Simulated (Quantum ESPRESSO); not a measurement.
**Magnetic state of CrAgSe2 from several starts**

Does CrAgSe2 prefer parallel or opposed moments, or none?

Calculated with Quantum ESPRESSO 7.5; PBE with U = 3.5 eV on Cr d (ortho-atomic projectors); plane waves with GBRV 1.5 PBE potentials, no spin-orbit coupling.

### Step 1. The structure

The structure is trigonal, space group R3m (No. 160). The conventional cell has a = 3.682 Å, b = 3.682 Å, c = 21.230 Å, α = 90.00°, β = 90.00°, γ = 120.00°. Cr has 6 Se at 2.46 to 2.59 Å nearest. Nearest to Ag lie 4 Se at 2.46 to 2.85 Å. Se has 1 Ag at 2.46 Å and 3 Cr at 2.59 Å nearest. Se has 3 Cr at 2.46 Å and 3 Ag at 2.85 Å nearest. Farther neighbours and most contacts between anions are not listed.

The cell comes from the Crystallography Open Database.

### Step 2. Start 1: ferro +

The signs are those of the starting moments on the seeded atoms, the atoms that are given a moment.

pw.in

```
&CONTROL
  calculation = 'scf'
  prefix = 'pwscf'
  outdir = './tmp'
  pseudo_dir = './pseudo'
  disk_io = 'nowf'
/
&SYSTEM
  ibrav = 0
  celldm(1) = 8
  nat = 4
  ntyp = 3
  ecutwfc = 40
  ecutrho = 280
  nbnd = 33
  occupations = 'smearing'
  smearing = 'fd'
  degauss = 0.00367493
  nspin = 2
  starting_magnetization(1) = 0.2143
  starting_magnetization(2) = 0
  starting_magnetization(3) = 0
/
&ELECTRONS
  conv_thr = 8d-09
  electron_maxstep = 150
  mixing_beta = 0.3
/
ATOMIC_SPECIES
Cr     51.9961 cr_pbe_v1.5.uspp.F.UPF
Ag    107.8682 ag_pbe_v1.4.uspp.F.UPF
Se     78.9710 se_pbe_v1.uspp.F.UPF
CELL_PARAMETERS alat
   0.4348732244295    0.2510741731929    1.6716202344164
  -0.4348732244295    0.2510741731929    1.6716202344164
   0.0000000000000   -0.5021483463858    1.6716202344164
ATOMIC_POSITIONS crystal
Cr      0.0000000000    0.0000000000    0.0000000000
Ag      0.1480000000    0.1480000000    0.1480000000
Se      0.2640000000    0.2640000000    0.2640000000
Se      0.7250000000    0.7250000000    0.7250000000
K_POINTS automatic
8 8 8 0 0 0
HUBBARD {ortho-atomic}
U Cr-3d 3.5000
```

Launch:

```bash
OMP_NUM_THREADS=1 mpirun -n 4 pw.x -nk 4 -in pw.in > pw.out
```

Output:

```text
Program PWSCF v.7.5 starts

     Message from routine setup:
     using ibrav=0 with symmetry is DISCOURAGED, use correct ibrav instead

     K-points division:     npool     =       4
     Subspace diagonalization in iterative solution of the eigenvalue problem:

     G-vector sticks info
     --------------------
     sticks:   dense  smooth     PW     G-vecs:    dense   smooth      PW
     Sum        2103    1197    391                44375    19103    3529

     Using Slab Decomposition

     bravais-lattice index     =            0
     lattice parameter (alat)  =       8.0000  a.u.
     unit-cell volume          =     560.6909 (a.u.)^3
     number of atoms/cell      =            4
     number of atomic types    =            3
     number of electrons       =        45.00
     number of Kohn-Sham states=           33
     kinetic-energy cutoff     =      40.0000  Ry
     charge density cutoff     =     280.0000  Ry
     scf convergence threshold =      8.0E-09
     mixing beta               =       0.3000
     number of iterations used =            8  plain     mixing
     Exchange-correlation= SLA  PW   PBE  PBE
                           (   1   4   3   4   0   0   0)
     Hubbard projectors: ortho-atomic
     Hubbard parameters of DFT+U (Dudarev formulation) in eV:
     U(Cr-3d) =  3.5000

     Internal variables: lda_plus_u =T, lda_plus_u_kind = 0

     Internal variables: orbital_resolved =F, hub_pot_fix =F, apply_U = F

     celldm(1)=   8.000000  celldm(2)=   0.000000  celldm(3)=   0.000000
     celldm(4)=   0.000000  celldm(5)=   0.000000  celldm(6)=   0.000000

     crystal axes: (cart. coord. in units of alat)
               a(1) = (   0.434873   0.251074   1.671620 )
               a(2) = (  -0.434873   0.251074   1.671620 )
               a(3) = (   0.000000  -0.502148   1.671620 )

     reciprocal axes: (cart. coord. in units 2 pi/alat)
               b(1) = (  1.149760  0.663814  0.199407 )
               b(2) = ( -1.149760  0.663814  0.199407 )
               b(3) = (  0.000000 -1.327629  0.199407 )

     PseudoPot. # 1 for Cr read from file:
     cr_pbe_v1.5.uspp.F.UPF
     Pseudo is Ultrasoft + core correction, Zval = 14.0
     Generated by new atomic code, or converted to UPF format
     Using radial grid of  857 points,  6 beta functions with:
                l(1) =   0
                l(2) =   0
                l(3) =   1
                l(4) =   1
                l(5) =   2
                l(6) =   2
     Q(r) pseudized with  8 coefficients,  rinner =    0.950   0.950   0.950
                                                       0.950   0.950

     PseudoPot. # 2 for Ag read from file:
     ag_pbe_v1.4.uspp.F.UPF
     Pseudo is Ultrasoft + core correction, Zval = 19.0
     Generated by new atomic code, or converted to UPF format
     Using radial grid of  887 points,  6 beta functions with:
                l(1) =   0
                l(2) =   0
                l(3) =   1
                l(4) =   1
                l(5) =   2
                l(6) =   2
     Q(r) pseudized with  6 coefficients,  rinner =    1.300   1.300   1.300
                                                       1.300   1.300

     PseudoPot. # 3 for Se read from file:
     se_pbe_v1.uspp.F.UPF
     Pseudo is Ultrasoft + core correction, Zval =  6.0
     Generated by new atomic code, or converted to UPF format
     Using radial grid of  877 points,  6 beta functions with:
                l(1) =   0
                l(2) =   0
                l(3) =   1
                l(4) =   1
                l(5) =   2
                l(6) =   2
     Q(r) pseudized with  8 coefficients,  rinner =    1.300   1.300   1.300
                                                       1.300   1.300

     atomic species   valence    mass     pseudopotential
     Cr               14.00    51.99610     Cr( 1.00)
     Ag               19.00   107.86820     Ag( 1.00)
     Se                6.00    78.97100     Se( 1.00)

     Starting magnetic structure
     atomic species   magnetization
     Cr              0.214
     Ag              0.000
     Se              0.000

      6 Sym. Ops. (no inversion) found

   Cartesian axes

     site n.     atom                  positions (alat units)
         1        Cr     tau(   1) = (   0.0000000   0.0000000   0.0000000  )
         2        Ag     tau(   2) = (  -0.0000000   0.0000000   0.7421994  )
         3        Se     tau(   3) = (   0.0000000   0.0000000   1.3239232  )
         4        Se     tau(   4) = (   0.0000000  -0.0000000   3.6357740  )

     number of k points=    65  Fermi-Dirac smearing, width (Ry)=  0.0037
                       cart. coord. in units 2pi/alat
        k(    1) = (   0.0000000   0.0000000   0.0000000), wk =   0.0019531
        k(    2) = (   0.0000000  -0.1659536   0.0249259), wk =   0.0117188
        k(    3) = (   0.0000000  -0.3319072   0.0498518), wk =   0.0117188
        k(    4) = (   0.0000000  -0.4978608   0.0747778), wk =   0.0117188
        k(    5) = (   0.0000000   0.6638145  -0.0997037), wk =   0.0058594
        [... 60 further k-points ...]

     Dense  grid:    44375 G-vectors     FFT dimensions: (  75,  75,  75)

     Smooth grid:    19103 G-vectors     FFT dimensions: (  60,  60,  60)

     Check: negative core charge=   -0.000002
     Generating pointlists ...
     new r_m :   0.2397 (alat units)  1.9178 (a.u.) for type    1
     new r_m :   0.2400 (alat units)  1.9197 (a.u.) for type    2
     new r_m :   0.2397 (alat units)  1.9178 (a.u.) for type    3

     Initial potential from superposition of free atoms

     starting charge      43.4998, renormalised to      45.0000

     negative rho (up, down):  8.561E-04 5.494E-04

     STARTING HUBBARD OCCUPATIONS:

     =================== HUBBARD OCCUPATIONS ===================
     ------------------------ ATOM    1 ------------------------
     Tr[ns(  1)] (up, down, total) =   3.40000  0.00000  3.40000
     Atomic magnetic moment for atom   1 =   3.40000
     [... lines left out ...]
     Number of occupied Hubbard levels =    3.4000

     Atomic wfc used for Hubbard projectors are orthogonalized

     Starting wfcs are   31 randomized atomic wfcs +    2 random wfcs

     Self-consistent Calculation

     iteration #  1     ecut=    40.00 Ry     beta= 0.30
     Davidson diagonalization with overlap
     ethr =  1.00E-02,  avg # of iterations =  5.1

     =================== HUBBARD OCCUPATIONS ===================
     ------------------------ ATOM    1 ------------------------
     Tr[ns(  1)] (up, down, total) =   4.84093  3.83189  8.67283
     Atomic magnetic moment for atom   1 =   1.00904
     [... lines left out ...]
     Number of occupied Hubbard levels =    8.6728

     negative rho (up, down):  9.256E-05 1.199E-04

     total energy              =    -534.98887535 Ry
     estimated scf accuracy    <      52.71004026 Ry

     total magnetization       =     0.97 Bohr mag/cell
     absolute magnetization    =     1.53 Bohr mag/cell

     iteration #  2     ecut=    40.00 Ry     beta= 0.30
     Davidson diagonalization with overlap
     ethr =  1.00E-02,  avg # of iterations =  4.1

     negative rho (up, down):  1.457E-04 4.678E-04

     total energy              =    -554.70889536 Ry
     estimated scf accuracy    <      94.68399686 Ry

     total magnetization       =     0.11 Bohr mag/cell
     absolute magnetization    =     0.16 Bohr mag/cell

     iteration #  3     ecut=    40.00 Ry     beta= 0.30
     Davidson diagonalization with overlap
     ethr =  1.00E-02,  avg # of iterations =  4.6

     negative rho (up, down):  3.908E-04 7.464E-04

     total energy              =    -557.98944554 Ry
     estimated scf accuracy    <      17.32173343 Ry

     total magnetization       =     0.15 Bohr mag/cell
     absolute magnetization    =     0.36 Bohr mag/cell

     [... further iterations left out ...]

     iteration # 16     ecut=    40.00 Ry     beta= 0.30
     Davidson diagonalization with overlap
     ethr =  2.49E-09,  avg # of iterations =  2.5

     negative rho (up, down):  0.000E+00 4.397E-03

     total energy              =    -558.27301013 Ry
     estimated scf accuracy    <       0.00000009 Ry

     total magnetization       =     3.00 Bohr mag/cell
     absolute magnetization    =     4.00 Bohr mag/cell

     iteration # 17     ecut=    40.00 Ry     beta= 0.30
     Davidson diagonalization with overlap
     ethr =  2.11E-10,  avg # of iterations =  2.9

     negative rho (up, down):  0.000E+00 4.398E-03

     total energy              =    -558.27301019 Ry
     estimated scf accuracy    <       0.00000004 Ry

     total magnetization       =     3.00 Bohr mag/cell
     absolute magnetization    =     4.00 Bohr mag/cell

     iteration # 18     ecut=    40.00 Ry     beta= 0.30
     Davidson diagonalization with overlap
     ethr =  8.05E-11,  avg # of iterations =  2.0

     negative rho (up, down):  0.000E+00 4.398E-03

     total energy              =    -558.27301021 Ry
     estimated scf accuracy    <       0.00000001 Ry

     total magnetization       =     3.00 Bohr mag/cell
     absolute magnetization    =     4.00 Bohr mag/cell

     iteration # 19     ecut=    40.00 Ry     beta= 0.30
     Davidson diagonalization with overlap
     ethr =  2.63E-11,  avg # of iterations =  2.4

     negative rho (up, down):  0.000E+00 4.398E-03

     Magnetic moment per site  (integrated on atomic sphere of radius R)
     atom   1 (R=0.240)  charge= 12.0088  magn=  3.0974
     atom   2 (R=0.240)  charge= 16.6973  magn= -0.0257
     atom   3 (R=0.240)  charge=  3.6480  magn= -0.1862
     atom   4 (R=0.240)  charge=  3.6991  magn= -0.1207

     End of self-consistent calculation

     =================== HUBBARD OCCUPATIONS ===================
     ------------------------ ATOM    1 ------------------------
     Tr[ns(  1)] (up, down, total) =   3.96531  0.49072  4.45602
     Atomic magnetic moment for atom   1 =   3.47459
     [... lines left out ...]
     Number of occupied Hubbard levels =    4.4560

     Number of k-points >= 100: set verbosity='high' to print the bands.

     the Fermi energy is     9.7053 ev

!    total energy              =    -558.27301022 Ry
     estimated scf accuracy    <          1.7E-09 Ry
     smearing contrib. (-TS)   =      -0.00014739 Ry
     internal energy E=F+TS    =    -558.27286283 Ry

     The total energy is F=E-TS. E is the sum of the following terms:
     one-electron contribution =    -309.03531250 Ry
     hartree contribution      =     170.08247921 Ry
     xc contribution           =    -111.14038375 Ry
     ewald contribution        =    -308.30744327 Ry
     Hubbard energy            =       0.12779749 Ry

     total magnetization       =     3.00 Bohr mag/cell
     absolute magnetization    =     4.00 Bohr mag/cell

     convergence has been achieved in  19 iterations

=------------------------------------------------------------------------------=
   JOB DONE.
=------------------------------------------------------------------------------=
```

The job ended after 4.5 min (4 MPI ranks of Arm Neoverse V1, shared host; peak memory 0.96 GiB).

Spin moment in the atom's sphere by atom:

| atom | spin moment in the atom's sphere (μB) |
| --- | --- |
| Cr1 | 3.10 |
| Ag2 | -0.03 |
| Se3 | -0.19 |
| Se4 | -0.12 |

Read from the output:

* smearing term TS: 0.002005 eV
* magnetization: 3.001 μB
* absolute magnetization: 3.998 μB
* final state: ferromagnetic

Spin density in the ac plane of the conventional cell at fractional y = 0.000, with atoms of Cr and Ag and Se within 0.2 Å of it.

Values in e/Å³, 24 rows by 14 columns, each cell a mean:
```
 2.0  1.2  0.4  0.2  0.1  0.0  0.0  0.0  0.0  0.0  0.1  0.2  0.7  1.5
 0.1  0.0  0.0  0.0  0.0  0.0  0.0  0.0  0.0  0.0  0.0  0.0  0.0  0.1
 0.0  0.0  0.0  0.0  0.0  0.0  0.0  0.0  0.0  0.0  0.0  0.0  0.0  0.0
 0.0  0.0  0.0  0.0  0.0  0.0  0.0  0.0  0.0  0.0  0.0  0.0  0.0  0.0
 0.0  0.0  0.0  0.0  0.0  0.0  0.0  0.0  0.0  0.0  0.0  0.0  0.0  0.0
 0.0  0.0  0.0  0.0  0.0  0.0  0.0  0.0  0.0  0.0  0.0  0.0  0.0  0.0
-0.1  0.0  0.0  0.0  0.0  0.0  0.0  0.0  0.0  0.0  0.0  0.0  0.0  0.0
 0.0  0.0  0.0  0.0  0.0  0.1  0.1  0.1  0.1  0.0  0.0  0.0  0.0  0.0
 0.0  0.0  0.0  0.0  0.0  0.0  0.0  0.0  0.0  0.0  0.0  0.0  0.0  0.0
 0.0  0.0  0.0  0.0  0.0  0.0  0.0  0.0  0.0  0.0  0.0  0.0  0.0  0.0
 0.0  0.0  0.0  0.0  0.0  0.0  0.0  0.0  0.0  0.0  0.0  0.0  0.0  0.0
 0.0  0.0  0.0  0.0  0.0  0.0  0.0  0.0  0.0  0.0  0.0  0.0  0.0  0.0
 0.0  0.0  0.0  0.0  0.0  0.0  0.0  0.0  0.0  0.0  0.0  0.0  0.0  0.0
 0.0  0.0  0.0  0.0  0.0  0.0  0.0  0.0  0.0  0.0  0.0  0.0  0.0  0.0
 0.0  0.0  0.0  0.0  0.0  0.0  0.0  0.0  0.0  0.0  0.0  0.0  0.0  0.0
 0.0  0.0  0.0  0.0  0.0  0.1  0.1  0.1  0.1  0.0  0.0  0.0  0.0  0.0
 0.0  0.0  0.0  0.0  0.0  0.0  0.1  0.1  0.1  0.0  0.0  0.0  0.0  0.0
-0.1  0.0  0.0  0.0  0.0  0.0  0.0  0.0  0.0  0.0  0.0  0.0  0.0  0.0
 0.0  0.0  0.0  0.0  0.0  0.0  0.0  0.0  0.0  0.0  0.0  0.0  0.0  0.0
 0.0  0.0  0.0  0.0  0.0  0.0  0.0  0.0  0.0  0.0  0.0  0.0  0.0  0.0
 0.0  0.0  0.0  0.0  0.0  0.0  0.0  0.0  0.0  0.0  0.0  0.0  0.0  0.0
 0.0  0.0  0.0  0.0  0.0  0.0  0.0  0.0  0.0  0.0  0.0  0.0  0.0  0.0
 0.1  0.1  0.0  0.0  0.0  0.0  0.0  0.0  0.0  0.0  0.0  0.0  0.1  0.1
 2.6  1.8  0.7  0.2  0.1  0.0  0.0  0.0  0.0  0.0  0.1  0.3  1.0  2.1
```
Columns run along a (3.7 Å), rows up along c (21.2 Å), edges of the conventional cell, whose origin can differ from the input's. Atoms in or near the plane, at fractional coordinates: Cr at (0.00, 0.00), Ag at (0.00, 0.85), Se at (0.00, 0.74), Se at (0.00, 0.28).

Valence density in the ac plane of the conventional cell at fractional y = 0.000, with atoms of Cr and Ag and Se within 0.2 Å of it. It is the smooth field of the valence electrons, not physical close to the nuclei.

Ten steps, logarithmic in the rise over the least value, from '_' (0 e/Å³) to '@' (12 e/Å³), each cell a mean:
```
%%%%++--::::::::::::::==**%%
........::::::::::::::......
##**==::............::--++**
@@@@%%++::..______..--**@@@@
**++==::..__________..--==**
--------::..______..::------
++--==--::........::--==--==
--::::::::..::::::..::::::--
______..::::----::::....____
______..::::------::....____
________....::::::....______
________..::::::::::..______
__________..........________
________....::::::....______
______..::::------::....____
..........::::::::::........
--------::::......::::------
++--==--::........::--==--==
----::::..............::----
______....::::::::::..______
__________..........________
________....::::::....______
::::....::::::::::::::....::
%%@@**--::..........::==##@@
```
Columns run along a (3.7 Å), rows up along c (21.2 Å), edges of the conventional cell, whose origin can differ from the input's. Atoms in or near the plane, at fractional coordinates: Cr at (0.00, 0.00), Ag at (0.00, 0.85), Se at (0.00, 0.74), Se at (0.00, 0.28).

(Part 1 of 2 ends here.)

[Logs and program files are shortened in this print: banners, set-up blocks, solver, clock and traceback lines can be left out without a mark of their own.]

[Logs are printed without paths, hosts, clocks, repeated set-up lines and the standing remarks that a program may print on its own settings, such as how far it seeks lower states.]

[Hosts, paths, dates, database ids (printed as entryN), source tags and the programs' standing remarks are cut or masked in the printed files.]

[Where a cell is said to come from a database of computed structures, the database is the Materials Project.]
